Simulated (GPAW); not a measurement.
## A GW run on CaO (P6_3/mmc) in GPAW, with inputs changed

Aim: change inputs of a GW run on CaO (P6_3/mmc) and see what moves.

Method: LDA and many-body steps on it, plane waves, in GPAW 26.7.0.

## Step 1: The starting structure

The structure is hexagonal, space group P6_3/mmc (No. 194). Conventional cell: a = 3.992 Å, b = 3.992 Å, c = 4.785 Å, α = 90.00°, β = 90.00°, γ = 120.00°. Nearest to Ca lie 5 O at 2.30 to 2.39 Å. O has 5 Ca at 2.30 to 2.39 Å nearest. Farther neighbours and most contacts between anions are not listed.

Coordinates:

```xyz
4
Lattice="3.9920 0.0000 0.0000 -1.9960 3.4572 0.0000 0.0000 0.0000 4.7848" Properties=species:S:1:pos:R:3 pbc="T T T"
Ca    0.0000    2.3048    3.5886
Ca    1.9960    1.1524    1.1962
O     0.0000    2.3048    1.1962
O     1.9960    1.1524    3.5886
```

The cell and positions are those that the Materials Project relaxed with its own functionals (PBE, PBE+U or r2SCAN), kept fixed. This is not the form that CaO usually takes at ambient conditions.

## Step 2: Base

This step: GPAW 26.7.0; G0W0 on LDA, plane waves, PAW.

G0W0 replaces the xc potential by the self-energy, built once from these orbitals. Only a window of levels is corrected, while the sums run over the empty bands that the input names.

run.py reads:

```python
import json
import numpy as np
from gpaw.mpi import world
from gpaw.response.g0w0 import G0W0

gw = G0W0('full.gpw',
    filename='gw',
    kpts=[0],
    bands=(14, 18),
    ecut=39,
    nbands=36,
    integrate_gamma='WS',
    ppa=True)
gw.calculate()
res = {mode: {k: v for k, v in r.items() if k != 'sigma_eskwn'}
       for mode, r in gw.all_results.items()}

if world.rank == 0:
    with open('result.json', 'w') as f:
        json.dump(res, f, default=lambda x: x.tolist())
```

Started as:

```bash
$ mpirun -n 4 gpaw python run.py
```

Numbers of over 12 decimals in the logs are rounded to 6 here.

Output:

```text
Using integrator: PointIntegrator
FrequencyGridDescriptor(from 0.000+0.000j to 0.000+27.211j eV, 2 points)
Nonperiodic BCs:  [False False False]
Using integrator: PointIntegrator
FrequencyGridDescriptor(from 0.000+0.000j to 0.000+27.211j eV, 2 points)
Nonperiodic BCs:  [False False False]
  ___  _ _ _
 |   || | | |
 | | || | | |
 |__ ||_____|
 |___|

BZ k-points: Symmetries present (total): 12

  [... matrices ...]
36 k-points: 3 x 3 x 4 Monkhorst-Pack grid + [0.000000,0.000000,1/8]
10 k-points in the irreducible part of the Brillouin zone
       k-points in crystal coordinates                weights
   0:     0.00000000    0.00000000    0.00000000          1/36
   1:     0.00000000    0.00000000    0.25000000          2/36
   2:     0.00000000    0.00000000    0.50000000          1/36
   3:     0.33333333    0.00000000   -0.25000000          6/36
   4:     0.33333333    0.00000000    0.00000000          6/36
   5:     0.33333333    0.00000000    0.25000000          6/36
   6:     0.33333333    0.00000000    0.50000000          6/36
   7:     0.33333333    0.33333333    0.00000000          2/36
   8:     0.33333333    0.33333333    0.25000000          4/36
   9:     0.33333333    0.33333333    0.50000000          2/36

Distributing spins, k-points and bands (1 x 1 x 4) over 4 processes
Number of blocks: 1

Quasi particle states:
k-points (IBZ indices): [0]
Band range: (14, 18)
  [... matrices ...]
Computational parameters:
Plane wave cut-off: 39 eV
Number of bands: 36
Coulomb cutoff: None
Broadening: 0.1 eV

fxc modes: GW
Kernel: RPA
Using Godby-Needs plasmon-pole approximation:
  Fitting energy: i*E0, E0 = 1.000 Hartree
Summing all q:

Calculating screened Coulomb potential
No Coulomb truncation
FrequencyGridDescriptor(from 0.000+0.000j to 0.000+27.211j eV, 2 points)
Removing empty qpoint cache files...

Calculating chi0 body with:
    Ground state adapter containing:
    Number of spins: 1
    Number of kpoints: 36
    Number of irreducible kpoints: 10
    Number of completely occupied states: 16
    Number of partially occupied states: 16
    Occupied states memory: 3.9375 M / cpu

    Linear response parametrization:
    q_c: [0.0, 0.0, 0.0]
    Number of frequency points: 2
    Planewave cutoff: 39.0
    Number of bands: 36
    Number of planewaves: 41
    Broadening (eta): 1e-06
    comm.size: 4
    kncomm.size: 4
    blockcomm.size: 1

    Memory estimate of potentially large arrays:
        chi0_wGG: 0.051300 M / cpu
Integrating chi0 body.

Symmetries of q_c:
    Direct symmetries (Uq -> q): 12
    Indirect symmetries (TUq -> q): 0
In total 12 allowed symmetries.

  [... matrices ...]
10 groups of equivalent kpoints. 72.222222% reduction.

Integral kind: response function
Integrating chi0 head and wings.

Symmetries of q_c:
    Direct symmetries (Uq -> q): 12
    Indirect symmetries (TUq -> q): 0
In total 12 allowed symmetries.

  [... matrices ...]
10 groups of equivalent kpoints. 72.222222% reduction.

Integral kind: response function wings

Calculating chi0 body with:
    Ground state adapter containing:
    Number of spins: 1
    Number of kpoints: 36
    Number of irreducible kpoints: 10
    Number of completely occupied states: 16
    Number of partially occupied states: 16
    Occupied states memory: 3.9375 M / cpu

[... the further q-points ...]

Results:
f:      Occupation numbers
eps:     KS-eigenvalues [eV]
vxc:     KS vxc [eV]
exx:     Exact exchange [eV]
sigma:   Self-energies [eV]
dsigma:  Self-energy derivatives
Z:       Renormalization factors
qp:      QP-energies [eV]

k-point 0 (0): (0.000, 0.000, 0.000)                GW
band       f     eps     vxc     exx   sigma  dsigma       Z      qp
                                                                   GW
  14   1.000   1.871 -19.059 -24.428   4.594  -0.279   0.782   1.265
  15   1.000   2.983 -20.440 -25.488   4.627  -0.275   0.784   2.653
  16   0.000   5.983  -9.544  -5.246  -2.831  -0.168   0.856   7.239
  17   0.000   9.013 -15.196  -7.623  -3.438  -0.193   0.838  12.480
```

It took 12 s on 4 MPI ranks of Arm Neoverse V1, shared host; peak memory 0.93 GiB.

Numbers from this step:

| Item | Value |
| --- | --- |
| G0W0 gap on the points computed | 4.587 eV |
| least direct G0W0 gap on the computed points | 4.587 eV |
| Z at the valence top | 0.7844 |
| Z at the conduction bottom | 0.8562 |
| starting gap on the mesh | 3.001 eV |
| k of the valence top | 0, 0, 0 |
| k of the conduction bottom | 0, 0, 0 |

The gap on the mesh goes from 3.00 eV to 4.59 eV, a correction of +1.59 eV.

## Step 3: Treatment of q = 0

Edit run.py of step 2 so:

```diff
@@ -9,5 +9,5 @@
     bands=(14, 18),
-    ecut=39,
-    nbands=36,
-    integrate_gamma='WS',
+    ecut=52,
+    nbands=56,
+    integrate_gamma='1BZ',
     ppa=True)
```

Started as:

```bash
$ mpirun -n 4 gpaw python run.py
```

Output:

```text
Using integrator: PointIntegrator
FrequencyGridDescriptor(from 0.000+0.000j to 0.000+27.211j eV, 2 points)
Nonperiodic BCs:  [False False False]
Using integrator: PointIntegrator
FrequencyGridDescriptor(from 0.000+0.000j to 0.000+27.211j eV, 2 points)
Nonperiodic BCs:  [False False False]
  ___  _ _ _
 |   || | | |
 | | || | | |
 |__ ||_____|
 |___|

BZ k-points: Symmetries present (total): 12

  [... matrices ...]
36 k-points: 3 x 3 x 4 Monkhorst-Pack grid + [0.000000,0.000000,1/8]
10 k-points in the irreducible part of the Brillouin zone
       k-points in crystal coordinates                weights
   0:     0.00000000    0.00000000    0.00000000          1/36
   1:     0.00000000    0.00000000    0.25000000          2/36
   2:     0.00000000    0.00000000    0.50000000          1/36
[...]
8:     0.33333333    0.33333333    0.25000000          4/36
   9:     0.33333333    0.33333333    0.50000000          2/36

Distributing spins, k-points and bands (1 x 1 x 4) over 4 processes
Number of blocks: 1

Quasi particle states:
k-points (IBZ indices): [0]
Band range: (14, 18)
  [... matrices ...]
Computational parameters:
Plane wave cut-off: 52 eV
Number of bands: 56
Coulomb cutoff: None
Broadening: 0.1 eV

fxc modes: GW
Kernel: RPA
Using Godby-Needs plasmon-pole approximation:
  Fitting energy: i*E0, E0 = 1.000 Hartree
Summing all q:

Calculating screened Coulomb potential
No Coulomb truncation
FrequencyGridDescriptor(from 0.000+0.000j to 0.000+27.211j eV, 2 points)
Removing empty qpoint cache files...

Calculating chi0 body with:
    Ground state adapter containing:
    Number of spins: 1
    Number of kpoints: 36
    Number of irreducible kpoints: 10
    Number of completely occupied states: 16
    Number of partially occupied states: 16
    Occupied states memory: 3.9375 M / cpu

    Linear response parametrization:
    q_c: [0.0, 0.0, 0.0]
    Number of frequency points: 2
    Planewave cutoff: 52.0
    Number of bands: 56
    Number of planewaves: 59
    Broadening (eta): 1e-06
    comm.size: 4
    kncomm.size: 4
    blockcomm.size: 1

    Memory estimate of potentially large arrays:
        chi0_wGG: 0.106232 M / cpu
Integrating chi0 body.

Symmetries of q_c:
    Direct symmetries (Uq -> q): 12
    Indirect symmetries (TUq -> q): 0
In total 12 allowed symmetries.

  [... matrices ...]
10 groups of equivalent kpoints. 72.222222% reduction.

Integral kind: response function
Integrating chi0 head and wings.

Symmetries of q_c:
    Direct symmetries (Uq -> q): 12
    Indirect symmetries (TUq -> q): 0
In total 12 allowed symmetries.

  [... matrices ...]
10 groups of equivalent kpoints. 72.222222% reduction.

Integral kind: response function wings

Calculating chi0 body with:
    Ground state adapter containing:
    Number of spins: 1
    Number of kpoints: 36
    Number of irreducible kpoints: 10
    Number of completely occupied states: 16
    Number of partially occupied states: 16
    Occupied states memory: 3.9375 M / cpu

[... the further q-points ...]

Results:
f:      Occupation numbers
eps:     KS-eigenvalues [eV]
vxc:     KS vxc [eV]
exx:     Exact exchange [eV]
sigma:   Self-energies [eV]
dsigma:  Self-energy derivatives
Z:       Renormalization factors
qp:      QP-energies [eV]

k-point 0 (0): (0.000, 0.000, 0.000)                GW
band       f     eps     vxc     exx   sigma  dsigma       Z      qp
                                                                   GW
  14   1.000   1.871 -19.059 -24.428   4.470  -0.274   0.785   1.165
  15   1.000   2.983 -20.440 -25.488   4.542  -0.271   0.787   2.585
  16   0.000   5.983  -9.544  -5.246  -3.182  -0.168   0.856   6.939
  17   0.000   9.013 -15.196  -7.623  -3.879  -0.187   0.842  12.124
```

Wall time 4 min (4 MPI ranks); peak memory 1.1 GiB; 16 min of CPU time.

Numbers from this step:

| Item | Value |
| --- | --- |
| G0W0 gap on the points computed | 4.354 eV |
| least direct G0W0 gap on the computed points | 4.354 eV |
| Z at the valence top | 0.7866 |
| Z at the conduction bottom | 0.8561 |
| starting gap on the mesh | 3.001 eV |
| k of the valence top | 0, 0, 0 |
| k of the conduction bottom | 0, 0, 0 |

Against G0W0 in GPAW (3×3×4 mesh, 36 bands, screening to 39 eV, Godby-Needs plasmon pole), the gap moves by −0.233 eV.

## Step 4: Unknown treatment of q = 0

Edit run.py of step 3 so:

```diff
@@ -11,3 +11,3 @@
     nbands=56,
-    integrate_gamma='1BZ',
+    integrate_gamma='analytic',
     ppa=True)
```

Started as:

```bash
$ mpirun -n 4 gpaw python run.py
```

Output:

```text

--- the script ended with ---
KeyError: 'analytic'
```

The job ended after 12 s (4 MPI ranks; peak memory 0.48 GiB).

The run stopped with an error after 12 s.

The fault put into this input: unknown treatment of q = 0.

## Step 5: The runs together

Times are wall times on 4 MPI ranks of Arm Neoverse V1, shared host, good to a factor of about two.

| run | mesh | bands | screening cutoff (eV) | DFT gap (eV) | gap on the mesh (eV) | direct (eV) | time |
| --- | --- | --- | --- | --- | --- | --- | --- |
| base | 3×3×4 | 36 | 39 | 3.001 | 4.587 | 4.587 | 12 s |
| treatment of q = 0 | 3×3×4 | 56 | 52 | 3.001 | 4.354 | 4.354 | 4 min |

## Step 6: Outcome

- base: 4.587 eV
- treatment of q = 0: 4.354 eV
- known limits: not at the basis limit; coarse k mesh

In words: Treatment of q = 0: −0.233 eV against base (keys changed: ecut_chi, nbands and integrate_gamma; the shift is their joint effect). Bands and cutoff are finite, so the gap is not at the basis limit. The miss can reach some tenths of an eV and take either sign; the mesh is an error of its own. These stock PAW sets were not made for GW. In the G0W0 runs levels were corrected at 1 k point alone, so a gap called «on the mesh» is the least over those, and an edge elsewhere would be missed. The 3×3×4 mesh is coarse for this cell, which bears on the long-range parts of exchange and screening.

[Paths, hosts, dates, memory and timing lines, banners, echoed tables and standing remarks are left out of the program output.]

[Logs are printed without paths, hosts, clocks, repeated set-up lines and the standing remarks that a program may print on its own settings, such as how far it seeks lower states.]

[Runs of the session that timed out or met a known fault of the program may be left out.]

[Hosts, paths, dates, database ids (printed as entryN), source tags and the programs' standing remarks are cut or masked in the printed files.]
